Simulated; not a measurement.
# B_i (4-fold void) in BP (F-43m), charge +3, part 2 of 2

Aim: the structure, spin and electronic states of B_i (4-fold void) in BP (F-43m) with charge +3. The model is a cell of 54 host atoms with 1 B put in.

Plane-wave PAW DFT, r2SCAN; relaxation and single points of a defect supercell at fixed charge in a uniform background.

So far: The structure; Relaxing the atoms, r2SCAN.

## Step 3: Levels and charges at this geometry

Level of this step: plane-wave PAW DFT, r2SCAN; single point of a charged defect supercell on the structure relaxed with r2SCAN; PAW set soft_1.

This run also reports how far each state near the gap is spread, and the spin density at the nuclei.

The input, qp3_M2.point/input.yaml:

```yaml
crystal:
  checkpoint: "../qp3_M2.relax.run"
  host: checkpoint
total_charge: 3
basis:
  ecutwfc: 500
  xc_grid: 2
hamiltonian:
  xc: r2scan
  pseudopotentials: { kind: paw, paw: { folder: soft_1 } }
kpoints:
  mp_grid: { grid: [2, 2, 2], shift: [0.5, 0.5, 0.5] }
magnetization:
  spin_polarized: true
  initial_magnetization: 2
  spin_locking: { lock_magnetization: hard }
scf:
  occupations: { method: fixed }
  max_iter: 100
output:
  forces: true
  eigenvalues: true
  charged_corrections:
    epsilon: 9.31
    static_epsilon: 9.42
    defect_position: [0.75, 0.083333, 0.75]
  eigenstates: { localisation: true }
  populations: true
  efg: {}
checkpoint:
  read: "../qp3_M2.relax.run"
  write: "../qp3_M2.point.run"
  compress: false
  write_wavefunctions: false
  write_every: 100000
```

Run with:

```bash
dft run input.yaml --threads 4 --pin off --max-ram 7536MiB --backend cpu --events-out ev --progress --plain --runs-dir out
```

Numbers of over 12 decimals in the logs are rounded to 6 here.

What it wrote:

```text
[...]
crystal.checkpoint: the structure is that of <dir>, a `relax` run, at its step 14: its result, under r2scan at a charge of 3 e; 55 atoms read, 0 with a starting moment; crystal.structure_sha256 for this input is
[...]
Crystal: 55 atoms, lattice volume = 630.129 Å³
Basis set: ecut = 500 eV, 16049 PW (Γ), exchange–correlation on 144×144×144 points (8 copies of the dense FFT grid, shifted against one another)
Bands: 164, of which v1, the nominal top of the filled ones, is band 108 counted from 1 (107 counted from 0)
Symmetry: 1 space group operations
[...]
k-points: 4 of 8 (time reversal used)
[...]
Stability of the state it starts from, as read at its close in the collinear treatment: not read, because the mixer in use, unlike msr1, does not test its closes by its own steps (another_mixer); its run was given moments
Starting moments: Σ|m| = 2 μB on 55 of 55 sites; this step starts from the density that it was given
[...]
SCF iter   1: F=—  HF=-24929.720151 eV  |F-HF|=—  |Δ(HF+E_count)|=         —  Δρ=3.98e-7 (↑3.98e-7 ↓3.97e-7)  dr2=3.92e-9  dr2_τ=1.21e-11  dr2_m=4.71e-11  M=2.000 μB ∫|m|=2.107 μB  β_m=1.20  ethr=5.78e-12  ⟨swp⟩=3.9  Hψ=3063  notcnv=0
[...]
SCF iter   2: F=-24929.720151 eV  HF=-24929.720151 eV  |F-HF|=9.68e-10  |Δ(HF+E_count)|=  9.53e-10  Δρ=3.06e-7 (↑3.06e-7 ↓3.00e-7)  dr2=2.28e-9  dr2_τ=6.67e-12  dr2_m=8.87e-12  M=2.000 μB ∫|m|=2.107 μB  ethr=1.82e-12  ⟨swp⟩=2.5  Hψ=2139  notcnv=0
SCF 1 converged in 2 iterations: F = -24929.720151 eV  dr2 = 2.28e-9
[...]
this state was not tested for a lower state beside it, because the mixer in use, unlike msr1, does not test its closes by its own steps (another_mixer; see scf.mixing.algorithm and scf.lower_state_search)
SCF converged after 2 iterations
Magnetization: 2.0000 μB (109.0000 up, 107.0000 down)
Absolute magnetization: 2.1096 μB (∫|ρ↑−ρ↓|, with the PAW one-centre terms)
[...]
Per-site moments (μB) at R_I (Å): [(0.019654, 0.802818), (0.011100, 0.805313), (0.018556, 0.804399), [... 52 left out ...]
Free energy (F): -24929.720151 eV
[...]
Internal energy: -24929.720151 eV  (E = F + TS)
E sigma→0 (E₀):  -24929.720151 eV
Fermi energy:    9.160500 (↑ 9.240539, ↓ 9.080460) eV
[...]
--- Forces (eV/Å), atoms counted from 1 ---
  atom   1  B     -0.00322033    -0.00183389     0.00512911
  atom   2  P      0.00793123     0.00665122    -0.00398929
  [... 2 atoms left out ...]
  atom   5  B     -0.00564336    -0.00642346     0.00578462
  [... 16 atoms left out ...]
  atom  22  P      0.00747068     0.01089272    -0.00200061
  [... 13 atoms left out ...]
  atom  36  P     -0.00159356    -0.00403034    -0.00937029
  atom  37  B     -0.00112500     0.00117402     0.00240659
  [... 2 atoms left out ...]
  atom  40  P      0.00731966    -0.00098687    -0.00152106
  atom  41  B     -0.00224384    -0.00182803    -0.00173750
  [... 5 atoms left out ...]
  atom  47  B      0.00522792    -0.00461817     0.00114576
  [... 4 atoms left out ...]
  atom  52  P      0.00782093     0.00236204    -0.00413190
  [... 1 atom left out ...]
  atom  54  P      0.00387464     0.00276334    -0.00499944
  atom  55  B     -0.01336317     0.01900832     0.00584682
  max |Σ_I F_I| component: 1.55e-3 eV/Å
--- PAW observables at the nuclei: V_zz in 10²¹ V/m², potentials from the cell's mean, atoms counted from 1 ---
  [... 8 lines on atoms farther from the defect left out ...]
  atom   5  B  V_zz =    +0.130017   η = 0.8955   by run symmetry: allowed
            electrostatic potential = -326.034801 V   contact ρ = 485.131502 e/Å³   contact ρ_s (e/Å³): all electrons +0.138710, valence +0.145045
  [... 32 lines on atoms farther from the defect left out ...]
  atom  22  P  V_zz =    -6.182072   η = 0.3137   by run symmetry: allowed
[...]
atom  36  P  V_zz =    -6.141884   η = 0.3241   by run symmetry: allowed
[...]
atom  37  B  V_zz =    -0.698468   η = 0.2551   by run symmetry: allowed
[...]
atom  40  P  V_zz =    +2.002772   η = 0.6368   by run symmetry: allowed
[...]
atom  41  B  V_zz =    -0.731391   η = 0.2950   by run symmetry: allowed
[...]
atom  47  B  V_zz =    -0.700826   η = 0.2809   by run symmetry: allowed
[...]
atom  52  P  V_zz =    +1.979519   η = 0.0697   by run symmetry: allowed
[...]
atom  54  P  V_zz =    +1.999015   η = 0.6308   by run symmetry: allowed
[...]
atom  55  B  V_zz =    -1.299724   η = 0.0576   by run symmetry: allowed
[...]
--- Charged-cell corrections in eV (Makov–Payne, q = +3.000 e, ε = 9.310 of the electrons, 9.420 with the ions) ---
[...]
E_corr1          = +2.344829  (monopole, q²α_M/2εL)
  F Makov-Payne    = n/a  (the rows are of the electrons' constant alone; dft place-levels tells what screens the charge)
[...]
--- Band table (eV; the first three rows and the last of 8) ---
[...]
[... further k-points left out ...]
--- Löwdin populations: 55 sites ---
  site symbol       q [e]    m [muB]
     0      B      3.5981     0.0313
     1      P      4.2437     0.0180
  [... 2 atoms left out ...]
     4      B      3.6045     0.0381
  [... 16 atoms left out ...]
    21      P      4.1166     0.0115
  [... 13 atoms left out ...]
    35      P      4.1177     0.0113
    36      B      3.4837     0.0182
  [... 2 atoms left out ...]
    39      P      4.2397     0.0480
    40      B      3.4838     0.0146
  [... 5 atoms left out ...]
    46      B      3.4824     0.0182
  [... 4 atoms left out ...]
    51      P      4.2412     0.0457
  [... 1 atom left out ...]
    53      P      4.2397     0.0475
    54      B      3.1174     0.6359
  spilling = 0.008566 (of n_electrons = 216.000000)
```

Wall time 52 s (4 threads of Intel Xeon Platinum 8375C at 2.90GHz (Ice Lake), shared host); peak memory 3 GiB; 3.1 min of CPU time.

States next to the filling edge at the first k-point, on the run's own zero (eigenstates.tsv). The participation number counts the atoms that a state is spread over, of 55; bands count from 0.

```
spin  band  energy (eV)  occupation  participation  largest share on  share
down   101        7.845        1.00           45.9               B35   0.03
down   102        7.895        1.00           47.7               P52   0.03
down   103        8.143        1.00           53.1               P44   0.03
down   104        8.217        1.00           50.7               B27   0.03
down   105        8.297        1.00           51.8               B33   0.03
down   106        9.081        1.00           52.4               B15   0.03
down   107        9.210        0.00           52.0               B15   0.03
down   108        9.862        0.00           10.3               B55   0.29
down   109       10.339        0.00           18.2               B55   0.16
down   110       10.898        0.00           32.4               P22   0.07
down   111       10.944        0.00           38.6               P24   0.08
  up   103        8.034        1.00           49.9               B55   0.05
  up   104        8.130        1.00           50.9               B15   0.03
  up   105        8.268        1.00           52.3               B33   0.03
  up   106        8.532        1.00           11.7               B55   0.27
  up   107        9.098        1.00           52.0               B55   0.03
  up   108        9.114        1.00           52.3               B27   0.03
  up   109        9.934        0.00           16.3               B55   0.17
  up   110       10.841        0.00           30.5               P22   0.08
  up   111       10.894        0.00           37.8               P24   0.09
  up   112       11.321        0.00           50.4               P28   0.03
  up   113       11.428        0.00           47.7               P22   0.03
```

Under r2SCAN at the first k-point of a 2×2×2 shifted mesh, the highest filled state is spin up, spread over 52 of 55 atoms, and the lowest empty one, 0.10 eV above it, is spin down, spread over 52 of 55 atoms.

Löwdin populations of the atoms near the centre, and their excess over far atoms of the same element, which can also hold differences between inequivalent host sites (the log counts sites from 0):

```
atom  distance from the centre (Å)  electrons  excess
 B55                          0.83      3.117  -0.479
 B47                          1.93      3.482  -0.114
 B37                          1.93      3.484  -0.113
 B41                          1.93      3.484  -0.113
  B5                          2.02      3.605   0.008
 P52                          2.30      4.241  -0.005
 P40                          2.31      4.240  -0.006
 P54                          2.31      4.240  -0.006
```

The largest moments in the atoms' spheres: B55 0.28, P40 0.03, P54 0.03, P52 0.02, B29 0.02, B19 0.02 μB.

Isotropic hyperfine couplings from the contact spin densities (Fermi contact term with core polarisation, no dipolar part), the largest:

```
atom  isotope  distance from the centre (Å)  contact spin density (e/Å³)  A (MHz)
 B55      11B                          0.83                        0.693     73.7
 P40      31P                          2.31                        0.427     57.3
 P54      31P                          2.31                        0.422     56.7
 P52      31P                          2.30                        0.421     56.5
  P6      31P                          3.93                        0.365     48.9
 P28      31P                          3.93                        0.124     16.6
 P32      31P                          3.93                        0.121     16.3
 P34      31P                          3.93                        0.114     15.3
  B5      11B                          2.02                        0.139     14.7
 P38      31P                          3.94                       0.0964     12.9
```

From the caveats of place-levels on the r2SCAN run of this state at a 2×2×2 shifted mesh, each cut to its opening words:

- charge +3 (2 μB): it parts from the run at its places by a charge that spreads by about 2 Å along one vector (1.4 Å or more is wide), by its potential at epsilon 9.31, taken for [...]
- charge +3 (2 μB): the far atoms show a dipole or second moment of the defect's charge, for which the correction takes or leaves out 0.238 eV: further moments aren't read, and [...]
- charge +3 (2 μB): its moments are held at its close (magnetization.spin_locking), by a field of 0.177 eV a Bohr magneton, and its energy and levels are of the state that this [...]
- charge +3 (2 μB): filled levels lie above empty ones at the fixed electron count
- charge +3 (2 μB): flagged: stability check not made

## Step 4: What came out

```yaml
charge: +3
total_moment: 2.00 μB, locked in the input
energy_over_the_lowest_state_of_this_charge_uncorrected: 0.25 eV
energy_gained_in_the_first_finished_relaxation_of_this_state_as_set_up: 2.25 eV, from the start as set up
largest_displacement_from_the_places_given_at_the_start: 0.82 Å
neighbours_of_b55: B 1.85, B 1.85, B 1.85, P 2.00, P 2.00, P 2.00 Å
highest_filled_state_at_the_first_k_point: spin up, spread over 52 of 55 atoms
lowest_empty_state_at_the_first_k_point: 0.10 eV above it, spin down, spread over 52 of 55 atoms
```

In words: At charge +3 the cell relaxes by 2.25 eV from its start (a figure that depends in part on that start) in its first finished relaxation; after the last one (r2SCAN) atoms stand up to 0.82 Å from the places given at the start; at the first k-point the highest filled state is spread over 52 of 55 atoms and the lowest empty one lies 0.10 eV above it. place-levels (r2SCAN) holds charge +3 at 0 μB (lowest) and 2 μB (0.26 eV over the lowest), and puts (+3/+2) at 0.00 eV (with band filling) above the valence top, with a gap of 1.41 eV. Another run of this charge, with another spin or start, lies 0.25 eV lower under r2SCAN at a 2×2×2 shifted mesh, so this is not the ground state. The energy fell by 2.252 eV from the randomly displaced start; against the sites as typed, B55 ends farthest off, by 0.82 Å, once the mean shift is taken out. B55 ends 0.83 Å from where it was put, so the defect's name tells the start alone. Under r2SCAN the spin or a carrier reads as spread out; as far as it is, those hyperfine couplings shrink as the cell grows and aren't those of a centre alone. Limits: r2SCAN makes the gap too small and tends to spread out bound carriers.

[Logs are printed without paths, hosts, clocks, repeated set-up lines and the standing remarks that a program may print on its own settings, such as how far it seeks lower states.]

[Hosts, paths, dates, database ids (printed as entryN), source tags and the programs' standing remarks are cut or masked in the printed files.]

[A defect's name tells the site on which it was built; relaxed atoms can leave that site.]

[For some hosts the program warned that the k-mesh of the response run may be too coarse for force constants and the static dielectric constant; such warnings are not shown here.]
